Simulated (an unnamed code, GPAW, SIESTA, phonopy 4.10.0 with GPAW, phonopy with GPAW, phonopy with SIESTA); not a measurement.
# LiH (Fm-3m): modes at Γ in several programs

Is this structure of LiH (Fm-3m) stable at the zone centre, and do the programs agree?

Method: DFT LDA, scalar-relativistic, plane waves, GPAW PAW setups (first level), in GPAW 26.7.0.

The database entry behind the starting cell differs from later determinations by our own check (the deuteride, about 0.2 % short), so it need not match the best structure at ambient conditions.

## 1. The structure

Symmetry: Fm-3m, No. 225, cubic system. The conventional cell has a = 4.074 Å, b = 4.074 Å, c = 4.074 Å, α = 90.00°, β = 90.00°, γ = 90.00°. Li has 6 H at 2.04 Å nearest. Nearest to H lie 6 Li at 2.04 Å. Farther neighbours are not listed.

## 2. A probe with smearing

A cheap run with smearing and empty bands tells whether the crystal has a gap, which sets the smearing width and the k meshes later on.

This step: DFT LDA, scalar-relativistic, plane waves, PAW (unnamed code).

input.yaml

```yaml
crystal:
  lattice:
    - [0.0, 2.03675, 2.03675]
    - [2.03675, 0.0, 2.03675]
    - [2.03675, 2.03675, 0.0]
  atoms:
    - { symbol: Li, position: [0.0, 0.0, 0.0] }
    - { symbol: H, position: [0.5, 0.5, 0.5] }
kpoints:
  mp_grid: { grid: [8, 8, 8] }
hamiltonian:
  xc: lda
scf:
  occupations: { method: gaussian, width: 0.1 }
output:
  forces: true
  stress: true
  eigenvalues: true
```

Command:

```sh
$ dft run input.yaml --threads 4 --pin off --max-ram 9216MiB --backend cpu --events-out ev --progress --plain --runs-dir out
```

What it wrote:

```text
Engine: dft, x86_64-unknown-linux-gnu
Pseudopotentials: kind: paw
Pseudopotential: Li, paw, valence charge 3, recommended cutoff 420 eV (normal), Li.paw
Pseudopotential: H, paw, valence charge 1, recommended cutoff 420 eV (normal), H.paw
Functional definition: SPW92
  exchange = slater_x
  correlation = pw_c
Crystal: 2 atoms, lattice volume = 16.898 Å³
Basis set: ecut = 420 eV, 331 PW (Γ)
Bands: 6, of which v1, the nominal top of the filled ones, is band 2 counted from 1 (1 counted from 0)
Symmetry: 48 space group operations
Space group: Fm-3m (ITA 225), of the structure as read, at distance tolerance 2.6e-5 Å
k-points: 29 of 512
Non-local potential: Li, projectors of the file, l = 0: 3, l = 1: 2, l = 2: 1
Non-local potential: H, projectors of the file, l = 0: 2, l = 1: 1
PAW form: soft (Blöchl's): semilocal exchange-correlation on the pseudo side does not see the compensation charge
[...]
E_vpaw       = -12.034310  (= ΣTr[D̂ρ^β])
  E_aug_tail   = -0.000968  (compensation charges beyond the density's cutoff)
  E_ewald      = -92.592916
  E_smearing   = -0.000000  (= −TS)
  E_closure    = -0.000000  (closes the sum)
  Σ components = -218.186956   (vs F -218.186956, Δ=0.00e0)
--- Forces (eV/Å), atoms counted from 1 ---
  atom   1  Li    -0.00000000     0.00000000     0.00000000
  atom   2  H      0.00000000    -0.00000000    -0.00000000
  max |Σ_I F_I| component: 9.59e-31 eV/Å
--- Stress (GPa, compression-positive) ---
       -4.080787       0.000000      -0.000000
        0.000000      -4.080787       0.000000
        0.000000       0.000000      -4.080787
  P = ⅓ Tr σ = -4.0808 GPa (-40.808 kbar)
--- Band table (eV; the first three rows and the last of 29) ---
  k-point 0: bands = ["-43.0030", "-4.9088", "15.9845", "17.3948", "17.3948", "17.3948"]
  k-point 1: bands = ["-42.9967", "-4.6403", "13.7115", "16.3124", "16.8804", "16.8804"]
  k-point 2: bands = ["-42.9812", "-3.8687", "9.6704", "14.9272", "16.2125", "16.2125"]
  k-point 28: bands = ["-42.9458", "0.2388", "5.3343", "5.3343", "11.5760", "17.1940"]
[key lines of the parts left out:]
SCF converged after 6 iterations
Free energy (F): -218.186956 eV
Fermi energy:    1.796924 eV
```

The job ended after 0.14 s (4 threads of Intel Xeon 6975P-C (Granite Rapids), shared host; peak memory 0.29 GiB).

Worked out from the results:

```yaml
pressure: -4.081 GPa
gap_on_the_k_mesh: 2.656 eV
volume_per_atom: 8.449 Å³
```

A gap of 2.7 eV opens on this mesh, so the crystal is taken as an insulator; the start stands at -4.1 GPa.

## 3. Relaxing the cell, GPAW LDA

A level has its own equilibrium cell, which is sought here; levels that aren't relaxed below take the first one's cell. Plane waves don't move with the atoms and converge with the cutoff; the PAW setups add fixed atomic parts.

This step: DFT LDA, scalar-relativistic, plane waves, GPAW PAW setups (GPAW 26.7.0).

relax.py

```python
import os
import numpy as np
from ase.io import read, write
from gpaw import GPAW, PW, FermiDirac
from ase.constraints import FixSymmetry
from ase.optimize import BFGS
from ase.filters import FrechetCellFilter

def calculator(label):
    return GPAW(mode=PW(850), xc='LDA', kpts={'size': (10, 10, 10), 'gamma': True}, occupations=FermiDirac(0.01),
                convergence={'forces': 1e-4, 'density': 1e-7}, maxiter=200, txt=label + '.txt')

atoms = read('POSCAR')
atoms.set_constraint(FixSymmetry(atoms, symprec=1e-3))
atoms.calc = calculator('relax')
opt = BFGS(FrechetCellFilter(atoms), trajectory='relax.traj')
if not opt.run(fmax=0.002, steps=80):
    raise RuntimeError('relaxation not converged')
print('cell', atoms.cell.cellpar().round(4), 'volume per atom', round(atoms.get_volume() / len(atoms), 4))
```

POSCAR

```
Li H 
 1.0000000000000000
     0.0000000000000000    2.0367500000000001    2.0367500000000001
     2.0367500000000001    0.0000000000000000    2.0367500000000001
     2.0367500000000001    2.0367500000000001    0.0000000000000000
 Li  H  
   1   1
Direct
  0.0000000000000000  0.0000000000000000 -0.0000000000000000
  0.5000000000000000  0.5000000000000000  0.5000000000000000
```

Command:

```sh
$ mpirun -n 4 gpaw python relax.py
```

What it wrote:

```text
[clock times left out]
Step          Energy          fmax
BFGS:    0       -6.432291        0.180026
BFGS:    1       -6.433652        0.173526
BFGS:    2       -6.450463        0.014045
BFGS:    3       -6.450571        0.000972
cell [ 2.7868  2.7868  2.7868 60.     60.     60.    ] volume per atom 7.6517
cell [ 2.7868  2.7868  2.7868 60.     60.     60.    ] volume per atom 7.6517
cell [ 2.7868  2.7868  2.7868 60.     60.     60.    ] volume per atom 7.6517
cell [ 2.7868  2.7868  2.7868 60.     60.     60.    ] volume per atom 7.6517
```

Relaxation path:

| step | energy less that of the first step (eV) | volume (Å³) |
| --- | --- | --- |
| 1 | 0.0000 | 16.90 |
| 2 | -0.0014 | 16.83 |
| 3 | -0.0182 | 15.19 |
| 4 | -0.0183 | 15.30 |

| conventional cell, symmetrised | before | after | change |
| --- | --- | --- | --- |
| a (Å) | 4.074 | 3.941 | -3.3 % |
| b (Å) | 4.074 | 3.941 | -3.3 % |
| c (Å) | 4.074 | 3.941 | -3.3 % |
| volume (Å³/atom) | 8.45 | 7.65 | -9.4 % |

The relaxed structure:

```
Li H
1.0
     0.00000    1.97054    1.97054
     1.97054    0.00000    1.97054
     1.97054    1.97054    0.00000
Li H
1 1
Cartesian
  0.0000 0.0000 0.0000
  1.9705 1.9705 1.9705
```

Worked out from the results:

| Item | Value |
| --- | --- |
| volume per atom | 7.652 Å³ |

The cutoff is raised for this step, since the stress converges more slowly than the forces and a low one would shrink the cell.

## 4. Displaced cells, GPAW LDA (own cell)

At the zone centre all cells move alike, so single atoms of the unit cell are moved, by 0.02 Å along the few directions that symmetry leaves unlike.

forces.py

```python
import os
import numpy as np
from ase.io import read, write
from gpaw import GPAW, PW, FermiDirac
from glob import glob
from ase.parallel import parprint, world

def calculator(label):
    return GPAW(mode=PW(600), xc='LDA', kpts={'size': (10, 10, 10), 'gamma': True}, occupations=FermiDirac(0.01),
                convergence={'forces': 1e-4, 'density': 1e-7}, maxiter=200, txt=label + '.txt')

forces = []
for name in sorted(glob('POSCAR-*')):
    atoms = read(name, format='vasp')
    atoms.calc = calculator(name.replace('POSCAR', 'disp'))
    forces.append(atoms.get_forces())
    parprint(name, 'energy', round(atoms.get_potential_energy(), 6), 'eV  largest force', round(float(abs(forces[-1]).max()), 5), 'eV/A', flush=True)
if world.rank == 0:
    np.save('forces.npy', np.array(forces))
```

POSCAR

```
Li H 
 1.0000000000000000
     0.0000000000000000    1.9705434999999987    1.9705434999999991
     1.9705434999999989    0.0000000000000000    1.9705434999999991
     1.9705434999999989    1.9705434999999987    0.0000000000000000
 Li  H  
   1   1
Direct
  0.0000000000000000 -0.0000000000000000  0.0000000000000000
  0.5000000000000000  0.5000000000000000  0.4999999999999999
```

displace.py

```python
import phonopy
from phonopy.interface.calculator import read_crystal_structure, write_supercells_with_displacements

cell, info = read_crystal_structure('POSCAR', interface_mode='vasp')
ph = phonopy.Phonopy(cell, supercell_matrix=[1, 1, 1], primitive_matrix='P')
ph.generate_displacements(distance=0.02)
write_supercells_with_displacements('vasp', ph.supercell, ph.supercells_with_displacements)
ph.save('phonopy_disp.yaml')
print(len(ph.supercells_with_displacements), 'displaced supercells of', len(ph.supercell), 'atoms')
```

Command:

```sh
$ python displace.py
$ mpirun -n 4 gpaw python forces.py
```

What it wrote:

```text
POSCAR-001 energy -6.447933 eV  largest force 0.01844 eV/A
POSCAR-002 energy -6.447933 eV  largest force 0.01844 eV/A
```

Hardware: 4 MPI ranks.

Numbers from this step:

```
net force left over, by displaced cell : 0, 0 eV/Å
```

The largest force component is 0.018 eV/Å. The forces are taken at 600 eV, well under the cutoff of the relaxation, so they carry a larger basis error.

## 5. Force constants by phonopy, GPAW LDA (own cell)

Forces over shifts give the constants, symmetry fills in the rest, and the drift of the forces is removed so that the acoustic modes vanish at Γ.

phonons.py

```python
import numpy as np
import phonopy

ph = phonopy.load('phonopy_disp.yaml', produce_fc=False, is_nac=False)
f = np.load('forces.npy')
ph.forces = f - f.mean(axis=1, keepdims=True)
ph.produce_force_constants()
ph.symmetrize_force_constants()
ph.run_qpoints([[0, 0, 0]])
print('THz', np.round(ph.qpoints.frequencies[0], 3))
ph.set_irreps([0, 0, 0], degeneracy_tolerance=0.05)
ph.show_irreps()
```

Command:

```sh
$ python phonons.py
```

What it wrote:

```text
THz [-0.     0.     0.    19.027 19.027 19.027]

-------------------------------
  Irreducible representations
-------------------------------
q-point: [0. 0. 0.]
Point group: m-3m
Point group at q-point: m-3m

Original rotation matrices:

     1         2         3         4         5         6
 --------  --------  --------  --------  --------  --------
  1  0  0  -1  0  0   1  1  1  -1 -1 -1   0  1  0   0 -1  0
  0  1  0   0 -1  0   0  0 -1   0  0  1   1  0  0  -1  0  0
  0  0  1   0  0 -1  -1  0  0   1  0  0  -1 -1 -1   1  1  1

     7         8         9        10        11        12
 --------  --------  --------  --------  --------  --------
  0  0 -1   0  0  1  -1 -1 -1   1  1  1   0 -1  0   0  1  0
  1  1  1  -1 -1 -1   0  0  1   0  0 -1  -1  0  0   1  0  0
  0 -1  0   0  1  0   0  1  0   0 -1  0   0  0 -1   0  0  1

    13        14        15        16        17        18
 --------  --------  --------  --------  --------  --------
  0  0  1   0  0 -1  -1  0  0   1  0  0   0  0  1   0  0 -1
 -1 -1 -1   1  1  1   0 -1  0   0  1  0   1  0  0  -1  0  0
  1  0  0  -1  0  0   1  1  1  -1 -1 -1   0  1  0   0 -1  0

    19        20        21        22        23        24
 --------  --------  --------  --------  --------  --------
 -1  0  0   1  0  0  -1 -1 -1   1  1  1   0 -1  0   0  1  0
  1  1  1  -1 -1 -1   0  1  0   0 -1  0   0  0 -1   0  0  1
  0  0 -1   0  0  1   1  0  0  -1  0  0   1  1  1  -1 -1 -1

    25        26        27        28        29        30
 --------  --------  --------  --------  --------  --------
  0  1  0   0 -1  0   0  0 -1   0  0  1   1  0  0  -1  0  0
 -1 -1 -1   1  1  1   0 -1  0   0  1  0   0  0  1   0  0 -1
  0  0  1   0  0 -1  -1  0  0   1  0  0  -1 -1 -1   1  1  1

    31        32        33        34        35        36
 --------  --------  --------  --------  --------  --------
  1  1  1  -1 -1 -1   0  1  0   0 -1  0   0  0 -1   0  0  1
[...]
37        38        39        40        41        42
 --------  --------  --------  --------  --------  --------
[...]
43        44        45        46        47        48
 --------  --------  --------  --------  --------  --------
[...]
Transformation matrix:

 0.000  0.500  0.500
 0.500  0.000  0.500
 0.500  0.500  0.000

Rotation matrices after transformation matrix:

     E         i        C4        S4       C4^2       sgh
 --------  --------  --------  --------  --------  --------
[...]
C4        S4       C4^2       sgh       C2        sgd
 --------  --------  --------  --------  --------  --------
[...]
C4^2       sgh       C2        sgd       C3        S6
 --------  --------  --------  --------  --------  --------
[...]
C2        sgd       C3        S6        C4        S4
 --------  --------  --------  --------  --------  --------
[...]
C3        S6        C2        sgd       C3        S6
 --------  --------  --------  --------  --------  --------
[...]
C4        S4        C3        S6        C4        S4
 --------  --------  --------  --------  --------  --------
[...]
0  1  0   0 -1  0   0  0  1   0  0 -1   0  0  1   0  0 -1
  1  0  0  -1  0  0   1  0  0  -1  0  0   0 -1  0   0  1  0

    C3        S6        C2        sgd       C3        S6
 --------  --------  --------  --------  --------  --------
  0 -1  0   0  1  0  -1  0  0   1  0  0   0 -1  0   0  1  0
  0  0  1   0  0 -1   0  0  1   0  0 -1   0  0 -1   0  0  1
 -1  0  0   1  0  0   0  1  0   0 -1  0   1  0  0  -1  0  0

    C2        sgd       C3        S6        C4        S4
 --------  --------  --------  --------  --------  --------
 -1  0  0   1  0  0   0  1  0   0 -1  0   1  0  0  -1  0  0
  0  0 -1   0  0  1   0  0 -1   0  0  1   0  0 -1   0  0  1
  0 -1  0   0  1  0  -1  0  0   1  0  0   0  1  0   0 -1  0

Character table:

  1 (  -0.000): T1u
    ( 3,   0.0) ( 3, 180.0) ( 1,   0.0) ( 1, 180.0) ( 1, 180.0) ( 1,   0.0)
    ( 1,   0.0) ( 1, 180.0) ( 1, 180.0) ( 1,   0.0) ( 1, 180.0) ( 1,   0.0)
    ( 1, 180.0) ( 1,   0.0) ( 1, 180.0) ( 1,   0.0) ( 0,   0.0) ( 0,   0.0)
    ( 1, 180.0) ( 1,   0.0) ( 0,   0.0) ( 0,   0.0) ( 1,   0.0) ( 1, 180.0)
    ( 0,   0.0) ( 0,   0.0) ( 1, 180.0) ( 1,   0.0) ( 0,   0.0) ( 0,   0.0)
    ( 1,   0.0) ( 1, 180.0) ( 0,   0.0) ( 0,   0.0) ( 1,   0.0) ( 1, 180.0)
    ( 0,   0.0) ( 0,   0.0) ( 1, 180.0) ( 1,   0.0) ( 0,   0.0) ( 0,   0.0)
    ( 1, 180.0) ( 1,   0.0) ( 0,   0.0) ( 0,   0.0) ( 1,   0.0) ( 1, 180.0)

  4 (  19.027): T1u
    ( 3,   0.0) ( 3, 180.0) ( 1,   0.0) ( 1, 180.0) ( 1, 180.0) ( 1,   0.0)
    ( 1,   0.0) ( 1, 180.0) ( 1, 180.0) ( 1,   0.0) ( 1, 180.0) ( 1,   0.0)
    ( 1, 180.0) ( 1,   0.0) ( 1, 180.0) ( 1,   0.0) ( 0,   0.0) ( 0,   0.0)
    ( 1, 180.0) ( 1,   0.0) ( 0,   0.0) ( 0,   0.0) ( 1,   0.0) ( 1, 180.0)
    ( 0,   0.0) ( 0,   0.0) ( 1, 180.0) ( 1,   0.0) ( 0,   0.0) ( 0,   0.0)
    ( 1,   0.0) ( 1, 180.0) ( 0,   0.0) ( 0,   0.0) ( 1,   0.0) ( 1, 180.0)
    ( 0,   0.0) ( 0,   0.0) ( 1, 180.0) ( 1,   0.0) ( 0,   0.0) ( 0,   0.0)
    ( 1, 180.0) ( 1,   0.0) ( 0,   0.0) ( 0,   0.0) ( 1,   0.0) ( 1, 180.0)
```

Worked out from the results:

| Property | Result |
| --- | --- |
| highest optical zone-centre mode (no LO-TO term) | 634.7 cm⁻¹ |
| lowest optical zone-centre mode | 634.7 cm⁻¹ |

No LO-TO term; unit eigenvectors of the mass-weighted matrix. The modes at Γ (shares of kinetic energy by element, %):

| mode | frequency (cm⁻¹) | symmetry | Li % | H % |
| --- | --- | --- | --- | --- |
| 1 | 0.0 | T1u | 87 | 13 |
| 2 | 0.0 | T1u | 87 | 13 |
| 3 | 0.0 | T1u | 87 | 13 |
| 4 | 634.7 | T1u | 13 | 87 |
| 5 | 634.7 | T1u | 13 | 87 |
| 6 | 634.7 | T1u | 13 | 87 |

Displacements in mode 5 (634.7 cm⁻¹), the largest set to 1:
```
Li1  0.00  0.00 -0.15
H2   0.00  0.00  1.00
```

The lowest optical mode at Γ lies at 635 cm⁻¹.

## 6. The level's own cell, SIESTA LDA DZP

A level has its own equilibrium cell, which is sought here; levels that aren't relaxed below take the first one's cell. Strictly confined atomic orbitals (DZP) keep the basis small; forces then carry an error of the basis and a ripple from the real-space grid.

This step: DFT LDA, numerical atomic orbitals (DZP), PseudoDojo norm-conserving pseudopotentials converted to PSML (SIESTA 5.4.2).

relax.py

```python
import os
import numpy as np
from ase.io import read, write
from ase.units import Rydberg
from ase.calculators.siesta import Siesta
from ase.calculators.siesta.parameters import Species
from ase.constraints import FixSymmetry
from ase.optimize import BFGS
from ase.filters import FrechetCellFilter

def calculator(label):
    return Siesta(label='siesta', directory=label, command='mpirun -n 4 siesta < PREFIX.fdf > PREFIX.out', xc='PW92', basis_set='DZP',
                  energy_shift=0.005 * Rydberg, mesh_cutoff=800 * Rydberg, spin='non-polarized', pseudo_path=os.path.abspath('pseudo'), symlink_pseudos=True,
                  species=[Species(symbol=e, basis_set='DZP', pseudopotential=e + '.psml') for e in ['Li', 'H']],
                  fdf_arguments={'kgrid.MonkhorstPack': ['10 0 0 0.0', '0 10 0 0.0', '0 0 10 0.0'], 'SCF.DM.Tolerance': 1e-6, 'MaxSCFIterations': 200, 'SCF.MustConverge': True,
                                 'ElectronicTemperature': '0.01 eV', 'SCF.Mixer.Weight': 0.2, 'SCF.Mixer.History': 8, 'Diag.ParallelOverK': True, 'PAO.Polarization.NonPerturbative': True,
                                 'Grid.CellSampling': ['0.5 0.5 0.0', '0.5 0.0 0.5', '0.0 0.5 0.5']})

atoms = read('POSCAR')
atoms.set_constraint(FixSymmetry(atoms, symprec=1e-3))
atoms.calc = calculator('relax')
opt = BFGS(FrechetCellFilter(atoms), trajectory='relax.traj')
if not opt.run(fmax=0.002, steps=80):
    raise RuntimeError('relaxation not converged')
print('cell', atoms.cell.cellpar().round(4), 'volume per atom', round(atoms.get_volume() / len(atoms), 4))
```

POSCAR is that of step 4.

Command:

```sh
$ python relax.py
```

What it wrote:

```text
[clock times left out]
Step          Energy          fmax
BFGS:    0     -210.044943        0.031029
BFGS:    1     -210.044983        0.029846
BFGS:    2     -210.045490        0.000169
cell [ 2.7706  2.7706  2.7706 60.     60.     60.    ] volume per atom 7.5194
```

Step by step:

| step | energy less that of the first step (eV) | volume (Å³) |
| --- | --- | --- |
| 1 | 0.0000 | 15.30 |
| 2 | 0.0000 | 15.29 |
| 3 | -0.0005 | 15.04 |

| conventional cell, symmetrised | before | after | change |
| --- | --- | --- | --- |
| a (Å) | 3.941 | 3.918 | -0.6 % |
| b (Å) | 3.941 | 3.918 | -0.6 % |
| c (Å) | 3.941 | 3.918 | -0.6 % |
| volume (Å³/atom) | 7.65 | 7.52 | -1.7 % |

Final coordinates:

```
Li H
1.0
     0.00000    1.95912    1.95912
     1.95912    0.00000    1.95912
     1.95912    1.95912    0.00000
Li H
1 1
Direct
  0.00000 0.00000 0.00000
  0.50000 0.50000 0.50000
```

Worked out from the results:

| Property | Result |
| --- | --- |
| volume per atom | 7.519 Å³ |

Its volume is 1.7 % below that of the first level.

## 7. Displaced cells, SIESTA LDA DZP (own cell)

forces.py

```python
import os
import numpy as np
from ase.io import read, write
from ase.units import Rydberg
from ase.calculators.siesta import Siesta
from ase.calculators.siesta.parameters import Species
from glob import glob

def calculator(label):
    return Siesta(label='siesta', directory=label, command='mpirun -n 4 siesta < PREFIX.fdf > PREFIX.out', xc='PW92', basis_set='DZP',
                  energy_shift=0.005 * Rydberg, mesh_cutoff=800 * Rydberg, spin='non-polarized', pseudo_path=os.path.abspath('pseudo'), symlink_pseudos=True,
                  species=[Species(symbol=e, basis_set='DZP', pseudopotential=e + '.psml') for e in ['Li', 'H']],
                  fdf_arguments={'kgrid.MonkhorstPack': ['10 0 0 0.0', '0 10 0 0.0', '0 0 10 0.0'], 'SCF.DM.Tolerance': 1e-6, 'MaxSCFIterations': 200, 'SCF.MustConverge': True,
                                 'ElectronicTemperature': '0.01 eV', 'SCF.Mixer.Weight': 0.2, 'SCF.Mixer.History': 8, 'Diag.ParallelOverK': True, 'PAO.Polarization.NonPerturbative': True,
                                 'Grid.CellSampling': ['0.5 0.5 0.0', '0.5 0.0 0.5', '0.0 0.5 0.5']})

forces = []
for name in sorted(glob('POSCAR-*')):
    atoms = read(name, format='vasp')
    atoms.calc = calculator(name.replace('POSCAR', 'disp'))
    forces.append(atoms.get_forces())
    print(name, 'energy', round(atoms.get_potential_energy(), 6), 'eV  largest force', round(float(abs(forces[-1]).max()), 5), 'eV/A', flush=True)
np.save('forces.npy', np.array(forces))
```

POSCAR

```
Li H 
 1.0000000000000000
     0.0000000000000000    1.9591173999999991    1.9591173999999987
     1.9591173999999996    0.0000000000000000    1.9591173999999991
     1.9591173999999996    1.9591173999999996    0.0000000000000000
 Li  H  
   1   1
Direct
  0.0000000000000000  0.0000000000000000 -0.0000000000000000
  0.4999999999999999  0.4999999999999999  0.5000000000000001
```

displace.py is that of step 4.

Command:

```sh
$ python displace.py
$ python forces.py
```

What it wrote:

```text
POSCAR-001 energy -210.045236 eV  largest force 0.01804 eV/A
POSCAR-002 energy -210.045236 eV  largest force 0.01804 eV/A
```

Hardware: 4 MPI ranks.

Worked out from the results:

| Item | Value |
| --- | --- |
| net force left over, by displaced cell | 7.00e-5, 1.00e-4 eV/Å |

The largest force component is 0.018 eV/Å.

(Part 1 of 2 ends here.)

[Host names and launcher messages were left out of these logs when they were recorded.]

[Logs are printed without paths, hosts, clocks, repeated set-up lines and the standing remarks that a program may print on its own settings, such as how far it seeks lower states.]

[Hosts, paths, dates, database ids (printed as entryN), source tags and the programs' standing remarks are cut or masked in the printed files.]
